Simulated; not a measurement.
# Spin Hall response of MnIr

How well does MnIr turn a charge current into a spin current?

Main program and level: unnamed code; LDA, plane waves, spinors with spin–orbit coupling; Wannier interpolation.

## Step 1: The starting structure

The structure is tetragonal, space group P4/mmm (No. 123). Conventional cell: a = 2.726 Å, b = 2.726 Å, c = 3.643 Å, α = 90.00°, β = 90.00°, γ = 90.00°. Nearest to Mn lie 8 Ir at 2.65 Å and 4 Mn at 2.73 Å. Ir has 8 Mn at 2.65 Å and 4 Ir at 2.73 Å nearest. Farther neighbours are not listed.

The cell is taken from the Crystallography Open Database. 

## Step 2: SCF on spinors

Without spin–orbit coupling the anomalous Hall conductivity of a collinear magnet vanishes, so the run uses two-component states. It also sets the energy scale for the windows of the Wannier step. With the coupling on, the direction of the moments lowers the symmetry and decides which components may be finite. A path through the zone is solved too, as a test for the model.

Starting order: parallel moments, majority spin along (0.00, 0.00, 1.00).

File input.yaml:

```yaml
crystal:
  lattice:
    - [2.7258966415, 0.0, 0.0]
    - [0.0, 2.7258966415, 0.0]
    - [0.0, 0.0, 3.643]
  atoms:
    - { symbol: Mn, position: [0.5, 0.5, 0.5], spin: 3.5, spin_axis: [0.0, 0.0, 1.0] }
    - { symbol: Ir, position: [0.0, 0.0, 0.0] }
kpoints:
  mp_grid: { grid: [8, 8, 6] }
  band_path:
    path:
      - [0.0, 0.0, 0.0]
      - [0.0, 0.5, 0.0]
      - [0.5, 0.5, 0.0]
      - [0.0, 0.0, 0.0]
      - [0.0, 0.0, 0.5]
      - [0.0, 0.5, 0.5]
    npoints: 15
scf:
  occupations: { method: fermi_dirac, width: 0.05 }
  n_extra_bands: 22
  max_iter: 120
hamiltonian:
  xc: lda
  pseudopotentials: { kind: nc_fr }
magnetization:
  noncollinear: true
  spin_orbit: true
basis:
  ecutwfc: 1040.0
output:
  write_bands: true
  eigenvalues: true
checkpoint:
  write: ck
```

On the command line:

```bash
$ dft run input.yaml --threads 2 --pin off --max-ram 5120MiB --backend cpu --events-out ev --progress --plain --runs-dir out
```

The log of the run:

```text
Error: no pseudopotential record for Mn at <dir> Nothing was run.
  By this build's list the table `kind: nc_fr`, `accuracy: standard` of `hamiltonian.pseudopotentials` has no Mn in this build's library.
Fix: name a record of your own for Mn alone.
  For LDA this build's library has no other record for Mn that a `kind: nc_fr` deck can take. What follows is what a deck of another `kind` or functional would find; either is another calculation.
  For LDA it has Mn in tables that a scalar-relativistic kind selects in `hamiltonian.pseudopotentials`:
    kind: nc       accuracy: standard or stringent
    kind: paw      source: jth
  For PBE (`xc_functional: pbe` under `hamiltonian.pseudopotentials`) it has Mn under
    kind: nc_fr    accuracy: standard or stringent
    kind: paw_fr   source: dft (records made by j only under `magnetization.spin_orbit: true`) (the limits of `source: dft`: that key's Limitations)
  For PBEsol (`xc_functional: pbesol` under `hamiltonian.pseudopotentials`) it has Mn under
    kind: nc_fr    accuracy: standard or stringent
  To change Mn alone, name a record of the deck's `kind` under `hamiltonian.pseudopotentials.paw`, as `Mn: <path>` (`python -m dft.pseudopotential add <file.upf> <file.paw>` makes one from a UPF file).
  `python` is the interpreter of the environment that holds the engine's wheel, or a checkout's `.venv/bin/python`.
```

It took 0.04 s on 2 threads of Intel Xeon Platinum 8259CL at 2.50GHz (Skylake/Cascade Lake), shared host; peak memory 0.089 GiB.

The run ended with an error.

The program's message: “Error: no pseudopotential record for Mn at <dir> Nothing was run.”

## Step 3: Outcome

- Hall conductivities: none obtained

What this shows: The self-consistent run ended with an error, so no Wannier model was built.

[Logs and program files are shortened in this print: banners, set-up blocks, solver, clock and traceback lines can be left out without a mark of their own.]

[Logs are printed without paths, hosts, clocks, repeated set-up lines and the standing remarks that a program may print on its own settings, such as how far it seeks lower states.]

[Hosts, paths, dates, database ids (printed as entryN), source tags and the programs' standing remarks are cut or masked in the printed files.]

[Where a cell is said to come from a database of computed structures, the database is the Materials Project.]

[Lattice constants of own cells that a recipe calls measured were typed without a cited source.]
